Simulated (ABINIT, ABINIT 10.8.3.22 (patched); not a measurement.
## BP (P6_3mc): changed settings of a GW run in ABINIT

Aim: change inputs of a GW run on BP (P6_3mc) and see what moves.

Program: ABINIT 10.8.3.22 (patched build). Level of theory: LDA and many-body steps on it, plane waves. Results are calculated unless marked as measured.

**1. Starting point**

Symmetry: P6_3mc, No. 186, hexagonal system. The conventional cell has a = 3.188 Å, b = 3.188 Å, c = 5.290 Å, α = 90.00°, β = 90.00°, γ = 120.00°. Nearest to B lie 4 P at 1.96 to 1.98 Å. Nearest to P lie 4 B at 1.96 to 1.98 Å. Farther neighbours are not listed.

The cell and positions are those that the Materials Project relaxed with its own functionals (PBE, PBE+U or r2SCAN), kept fixed. This is not the form that BP usually takes at ambient conditions.

**2. Screening, 3×3×2 mesh, 57 bands, screening to 122.5 eV**

This step: ABINIT 10.8.3.22 (patched build); RPA screening on LDA, plane waves, norm-conserving pseudopotentials.

The RPA dielectric matrix is built and inverted for each q.

run.abi

```
acell 3*1.0 Angstrom
rprim 
  3.188315636131 0.000000000018 0.000000000000
  -1.594157818081 2.761162336164 0.000000000000
  0.000000000000 0.000000000000 5.290073530000
ntypat 2
znucl 5 15
natom 4
typat 1 1 2 2
xred 
  0.666666666667 0.333333333333 0.500407340000
  0.333333333333 0.666666666667 0.000407340000
  0.666666666667 0.333333333333 0.874592660000
  0.333333333333 0.666666666667 0.374592660000
pp_dirpath "pseudos"
pseudos "B.upf, P.upf"
ecut 34
ngkpt 3 3 2
nshiftk 1
shiftk 0 0 0
kptopt 1
chksymbreak 0
istwfk *1
occopt 1
irdwfk 1
optdriver 3
nband 57
ecuteps 4.5
inclvkb 2
awtr 1
symchi 1
indata_prefix "in"
outdata_prefix "out"
tmpdata_prefix "tmp"
```

Launch:

```
$ abinit run.abi > log
```

The program printed:

```text
.Version 10.8.3.22 of ABINIT. v10.8.2 released Aug 2026.

 Symmetries : space group P6_3 m c (#186); Bravais hP (primitive hexag.)
[... echo of the input left out ...]
== DATASET  1 ==================================================================
-   mpi_nproc: 1, omp_nthreads: -1 (-1 if OMP is not activated)

--- !DatasetInfo
iteration_state: {dtset: 1, }
dimensions: {natom: 4, nkpt: 6, mband: 57, nsppol: 1, nspinor: 1, nspden: 1, mpw: 2994, }
cutoff_energies: {ecut:  34.0, pawecutdg:  -1.0, }
electrons: {nelect:   1.60000000E+01, charge:   0.00000000E+00, occopt:   1.00000000E+00, tsmear:   1.00000000E-02, }

 SCREENING: Calculation of the susceptibility and dielectric matrices

 Based on a program developped by R.W. Godby, V. Olevano, G. Onida, and L. Reining.
 Incorporated in ABINIT by V. Olevano, G.-M. Rignanese, and M. Torrent.
.Using double precision arithmetic ; gwpc =  8

[... cell and pseudopotentials left out ...]
--------------------------------------------------------------------------------

 ==== K-mesh for the wavefunctions ====
 Number of points in the irreducible wedge :     6
[... list of points left out ...]
 Together with 12 symmetry operations and time-reversal symmetry
 yields    18 points in the full Brillouin Zone.

 ==== Q-mesh for the screening function ====
 Number of points in the irreducible wedge :     6
[... list of points left out ...]
 Together with 12 symmetry operations and time-reversal symmetry
 yields    18 points in the full Brillouin Zone.

 setmesh: FFT mesh size selected  =    20x   20x   36
          total number of points  =        14400

 vcoul_init : cutoff-mode = AUXILIARY_FUNCTION
 q-points for optical limit:   1
     1)      0.000010    0.000020    0.000030

- screening: taking advantage of time-reversal symmetry
- Maximum band index for partially occupied states nbvw = 8
- Remaining bands to be divided among processors   nbcw = 49
- Number of bands treated by each node ~49

 Number of electrons calculated from density =   16.0000; Expected =   16.0000
 average of density, n =  0.050911
 r_s =    1.6738
 omega_plasma =   21.7651 [eV]

 calculating chi0 at frequencies [eV] :
  1    0.000000E+00    0.000000E+00
  2    0.000000E+00    2.176506E+01

--------------------------------------------------------------------------------
  q-point number  1        q = ( 0.000000, 0.000000, 0.000000) [r.l.u.]
--------------------------------------------------------------------------------
[... chi0 elements left out ...]
 For q-point:  0.000010 0.000020 0.000030
  dielectric constant =  12.9286
  dielectric constant without local fields =  14.2844

  Average fulfillment of the sum rule on Im[epsilon] for q-point    1 :     69.45  [%]
[... wings left out ...]
  q-point number  2        q = ( 0.333333, 0.000000, 0.000000) [r.l.u.]
--------------------------------------------------------------------------------
[... chi0 elements left out ...]
  Average fulfillment of the sum rule on Im[epsilon] for q-point    2 :     76.50  [%]

 [... 4 further q-points ...]
```

Elapsed: 7.9 s, on 1 MPI rank of Arm Neoverse V2, shared host; peak memory 0.15 GiB.

This step gave:

| Quantity | Value |
| --- | --- |
| ε∞ with local fields, on this mesh, along the program's q direction | 12.93 |
| the same without local fields | 14.28 |
| plasma frequency | 21.77 eV |
| plane waves in the screening matrix | 135 |

Local fields lower ε∞ by 9 %. On a Γ-centred mesh this coarse the value itself is usually too large, while a short band sum pulls it down.

**3. Base**

The self-energy is evaluated for the states that the input lists, and the levels follow from it, in one-shot runs by the linearised quasiparticle equation.

This step: G0W0 on LDA, plane waves, norm-conserving pseudopotentials.

Changes to run.abi since step 2:

```diff
@@ -25,8 +25,17 @@
 irdwfk 1
-optdriver 3
+optdriver 4
 nband 57
+gwcalctyp 0
+ecutsigx 34
+symsigma 1
+nkptgw 2
+kptgw 
+  0.0000000000 0.0000000000 0.0000000000
+  0.3333333333 0.3333333333 0.0000000000
+bdgw 
+  7 10
+  6 11
 ecuteps 4.5
-inclvkb 2
-awtr 1
-symchi 1
+irdscr 1
+ppmodel 1
 indata_prefix "in"
```

Launch:

```
$ abinit run.abi > log
```

The program printed:

```text
.Version 10.8.3.22 of ABINIT. v10.8.2 released Aug 2026.

 Symmetries : space group P6_3 m c (#186); Bravais hP (primitive hexag.)
[... echo of the input left out ...]
== DATASET  1 ==================================================================
-   mpi_nproc: 1, omp_nthreads: -1 (-1 if OMP is not activated)

--- !DatasetInfo
iteration_state: {dtset: 1, }
dimensions: {natom: 4, nkpt: 6, mband: 57, nsppol: 1, nspinor: 1, nspden: 1, mpw: 2994, }
cutoff_energies: {ecut:  34.0, pawecutdg:  -1.0, }
electrons: {nelect:   1.60000000E+01, charge:   0.00000000E+00, occopt:   1.00000000E+00, tsmear:   1.00000000E-02, }

 SIGMA: Calculation of the GW corrections

 Based on a program developped by R.W. Godby, V. Olevano, G. Onida, and L. Reining.
 Incorporated in ABINIT by V. Olevano, G.-M. Rignanese, and M. Torrent.
.Using double precision arithmetic ; gwpc =  8

[... cell and pseudopotentials left out ...]
--------------------------------------------------------------------------------

 ==== K-mesh for the wavefunctions ====
 Number of points in the irreducible wedge :     6
[... list of points left out ...]
 Together with 12 symmetry operations and time-reversal symmetry
 yields    18 points in the full Brillouin Zone.

 ==== Q-mesh for screening function ====
 Number of points in the irreducible wedge :     6
[... list of points left out ...]
 Together with 12 symmetry operations and time-reversal symmetry
 yields    18 points in the full Brillouin Zone.

 vcoul_init : cutoff-mode = AUXILIARY_FUNCTION
 q-points for optical limit:   1
     1)      0.000010    0.000020    0.000030
 setmesh: FFT mesh size selected  =    27x   27x   54
          total number of points  =        39366

 Number of electrons calculated from density =   16.0000; Expected =   16.0000
 average of density, n =  0.050911
 r_s =    1.6738
 omega_plasma =   21.7651 [eV]

 === KS Band Gaps ===
  >>>> For spin  1
   Minimum direct gap =   2.7295 [eV], located at k-point      :   0.0000  0.0000  0.0000
   Fundamental gap    =   0.9250 [eV], Top of valence bands at :   0.0000  0.0000  0.0000
                                       Bottom of conduction at :   0.3333  0.3333  0.0000
 SIGMA fundamental parameters:
 PLASMON POLE MODEL  1
 number of plane-waves for SigmaX                 2973
 number of plane-waves for SigmaC and W            135
 number of plane-waves for wavefunctions          2973
 number of bands                                    57
 number of independent spin polarizations            1
 number of spinorial components                      1
 number of k-points in IBZ                           6
 number of q-points in IBZ                           6
 number of symmetry operations                      12
 number of k-points in BZ                           18
 number of q-points in BZ                           18
 number of frequencies for dSigma/dE                 9
 frequency step for dSigma/dE [eV]                0.25
 number of omega for Sigma on real axis              0
 max omega for Sigma on real axis  [eV]           0.00
 zcut for avoiding poles [eV]                     0.10

 EPSILON^-1 parameters (SCR file):
 dimension of the eps^-1 matrix on file            135
 dimension of the eps^-1 matrix used               135
 number of plane-waves for wavefunctions          2973
 number of bands                                    57
 number of q-points in IBZ                           6
 number of frequencies                               2
 number of real frequencies                          1
 number of imag frequencies                          1

 matrix elements of self-energy operator (all in [eV])

 Perturbative Calculation

--- !SelfEnergy_ee
iteration_state: {dtset: 1, }
kpoint     : [   0.000,    0.000,    0.000, ]
spin       : 1
KS_gap     :    2.730
QP_gap     :    3.545
Delta_QP_KS:    0.815
data: !SigmaeeData |
     Band     E0 <VxcDFT>   SigX SigC(E0)      Z dSigC/dE  Sig(E)    E-E0       E
        7   7.603 -13.385 -15.355   1.912   0.796  -0.255 -13.431  -0.046   7.557
        8   7.603 -13.385 -15.355   1.912   0.796  -0.255 -13.431  -0.046   7.557
        9  10.332 -11.841  -6.800  -4.079   0.800  -0.250 -11.071   0.770  11.102
       10  10.332 -11.841  -6.800  -4.079   0.800  -0.250 -11.071   0.770  11.102

--- !SelfEnergy_ee
iteration_state: {dtset: 1, }
kpoint     : [   0.333,    0.333,    0.000, ]
spin       : 1
KS_gap     :    5.738
QP_gap     :    6.631
Delta_QP_KS:    0.893
data: !SigmaeeData |
     Band     E0 <VxcDFT>   SigX SigC(E0)      Z dSigC/dE  Sig(E)    E-E0       E
        6   2.580 -12.132 -15.354   2.971   0.781  -0.280 -12.328  -0.196   2.384
        7   2.580 -12.132 -15.354   2.971   0.781  -0.280 -12.328  -0.196   2.384
        8   2.790 -12.129 -15.324   2.890   0.781  -0.280 -12.367  -0.238   2.551
        9   8.528 -10.277  -5.701  -3.775   0.818  -0.223  -9.622   0.655   9.183
       10  14.875 -12.471  -5.829  -5.359   0.776  -0.289 -11.476   0.995  15.871
       11  14.875 -12.471  -5.829  -5.359   0.776  -0.289 -11.476   0.995  15.871

== END DATASET(S) ==============================================================
================================================================================

 -outvars: echo values of variables after computation  --------
           etotal      0.0000000000E+00
            nband          57
             nkpt           6
          spgroup         186
 [... the other variables as echoed above ...]

 Calculation completed.
```

Run time: 5 s. Hardware: 1 MPI rank; peak memory 0.15 GiB.

This step gave:

| Item | Value |
| --- | --- |
| G0W0 gap on the points computed | 1.626 eV |
| starting gap on the mesh | 0.9249 eV |
| k of the valence top | 0, 0, 0 |
| k of the conduction bottom | 0.3333, 0.3333, 0 |
| Z at the valence top | 0.796 |
| Z at the conduction bottom | 0.818 |
| least direct G0W0 gap on the computed points | 3.545 eV |

The gap on the mesh goes from 0.92 eV to 1.63 eV, a correction of +0.70 eV.

**4. Coulomb singularity**

Changes to run.abi since step 3:

```diff
@@ -40,2 +40,3 @@
 ppmodel 1
+gw_icutcoul 3
 indata_prefix "in"
```

Launch:

```
$ abinit run.abi > log
```

The program printed:

```text
.Version 10.8.3.22 of ABINIT. v10.8.2 released Aug 2026.

 Symmetries : space group P6_3 m c (#186); Bravais hP (primitive hexag.)
[... echo of the input left out ...]
== DATASET  1 ==================================================================
-   mpi_nproc: 1, omp_nthreads: -1 (-1 if OMP is not activated)

--- !DatasetInfo
iteration_state: {dtset: 1, }
dimensions: {natom: 4, nkpt: 6, mband: 57, nsppol: 1, nspinor: 1, nspden: 1, mpw: 2994, }
cutoff_energies: {ecut:  34.0, pawecutdg:  -1.0, }
electrons: {nelect:   1.60000000E+01, charge:   0.00000000E+00, occopt:   1.00000000E+00, tsmear:   1.00000000E-02, }

 SIGMA: Calculation of the GW corrections

 Based on a program developped by R.W. Godby, V. Olevano, G. Onida, and L. Reining.
 Incorporated in ABINIT by V. Olevano, G.-M. Rignanese, and M. Torrent.
.Using double precision arithmetic ; gwpc =  8

[... cell and pseudopotentials left out ...]
--------------------------------------------------------------------------------

 ==== K-mesh for the wavefunctions ====
 Number of points in the irreducible wedge :     6
[... list of points left out ...]
 Together with 12 symmetry operations and time-reversal symmetry
 yields    18 points in the full Brillouin Zone.

 ==== Q-mesh for screening function ====
 Number of points in the irreducible wedge :     6
[... list of points left out ...]
 Together with 12 symmetry operations and time-reversal symmetry
 yields    18 points in the full Brillouin Zone.

 vcoul_init : cutoff-mode = CRYSTAL
 q-points for optical limit:   1
     1)      0.000010    0.000020    0.000030
 setmesh: FFT mesh size selected  =    27x   27x   54
          total number of points  =        39366

 Number of electrons calculated from density =   16.0000; Expected =   16.0000
[...]
number of omega for Sigma on real axis              0
 max omega for Sigma on real axis  [eV]           0.00
 zcut for avoiding poles [eV]                     0.10

 EPSILON^-1 parameters (SCR file):
 dimension of the eps^-1 matrix on file            135
 dimension of the eps^-1 matrix used               135
 number of plane-waves for wavefunctions          2973
 number of bands                                    57
 number of q-points in IBZ                           6
 number of frequencies                               2
 number of real frequencies                          1
 number of imag frequencies                          1

 matrix elements of self-energy operator (all in [eV])

 Perturbative Calculation

--- !SelfEnergy_ee
iteration_state: {dtset: 1, }
kpoint     : [   0.000,    0.000,    0.000, ]
spin       : 1
KS_gap     :    2.730
QP_gap     :    3.532
Delta_QP_KS:    0.802
data: !SigmaeeData |
     Band     E0 <VxcDFT>   SigX SigC(E0)      Z dSigC/dE  Sig(E)    E-E0       E
        7   7.603 -13.385 -15.075   1.783   0.800  -0.250 -13.310   0.074   7.677
        8   7.603 -13.385 -15.075   1.783   0.800  -0.250 -13.310   0.074   7.677
        9  10.332 -11.841  -6.800  -3.950   0.804  -0.244 -10.964   0.877  11.209
[...]
--- !SelfEnergy_ee
iteration_state: {dtset: 1, }
kpoint     : [   0.333,    0.333,    0.000, ]
spin       : 1
KS_gap     :    5.738
QP_gap     :    6.623
Delta_QP_KS:    0.885
data: !SigmaeeData |
     Band     E0 <VxcDFT>   SigX SigC(E0)      Z dSigC/dE  Sig(E)    E-E0       E
[...]
10  14.875 -12.471  -5.829  -5.230   0.779  -0.283 -11.371   1.100  15.976
       11  14.875 -12.471  -5.829  -5.230   0.779  -0.283 -11.371   1.100  15.976

== END DATASET(S) ==============================================================
================================================================================

 -outvars: echo values of variables after computation  --------
           etotal      0.0000000000E+00
            nband          57
             nkpt           6
          spgroup         186
 [... the other variables as echoed above ...]

 Calculation completed.
```

It took 5 s on 1 MPI rank; peak memory 0.15 GiB.

This step gave:

```
G0W0 gap on the points computed              : 1.615 eV
starting gap on the mesh                     : 0.9249 eV
k of the valence top                         : 0, 0, 0
k of the conduction bottom                   : 0.3333, 0.3333, 0
Z at the valence top                         : 0.8
Z at the conduction bottom                   : 0.821
least direct G0W0 gap on the computed points : 3.532 eV
```

Against G0W0 in ABINIT (3×3×2 mesh, 57 bands, screening to 122.5 eV, Godby-Needs plasmon pole), the gap moves by −0.011 eV.

**5. Side by side**

Times are wall times on 1 MPI rank of Arm Neoverse V2, shared host, good to a factor of about two. A run's time includes the screening step that it read.

```tsv
run	mesh	bands	screening cutoff (eV)	DFT gap (eV)	gap on the mesh (eV)	direct (eV)	ε∞ used	time
base	3×3×2	57	122.5	0.925	1.626	3.545	12.93	13 s
Coulomb singularity	3×3×2	57	122.5	0.925	1.615	3.532	12.93	13 s
```

**6. Results**

```yaml
base: 1.626 eV
coulomb_singularity: 1.615 eV
known_limits: not at the basis limit; coarse k mesh
```

What this shows: Coulomb singularity: −0.011 eV against base (keys changed: gw_icutcoul). Bands and cutoff are finite, so the gap is not at the basis limit. The miss can reach some tenths of an eV and take either sign; the mesh is an error of its own. In the G0W0 runs levels were corrected at 2 k points alone, so a gap called «on the mesh» is the least over those, and an edge elsewhere would be missed. The 3×3×2 mesh is coarse for this cell, which bears on the long-range parts of exchange and screening.

[Paths, hosts, dates, memory and timing lines, banners, echoed tables and standing remarks are left out of the program output.]

[Logs are printed without paths, hosts, clocks, repeated set-up lines and the standing remarks that a program may print on its own settings, such as how far it seeks lower states.]

[Runs of the session that timed out or met a known fault of the program may be left out.]

[Hosts, paths, dates, database ids (printed as entryN), source tags and the programs' standing remarks are cut or masked in the printed files.]

[G0W0 gaps are taken among the corrected bands and points alone; a level outside them can change the order at an edge.]

[Where the unnamed code stands beside ABINIT at settings called matched, ABINIT's density can come from a denser mesh and the files from another edition; pairs whose starting gaps differed by over 0.03 eV were left out, so agreement reads better than it is.]
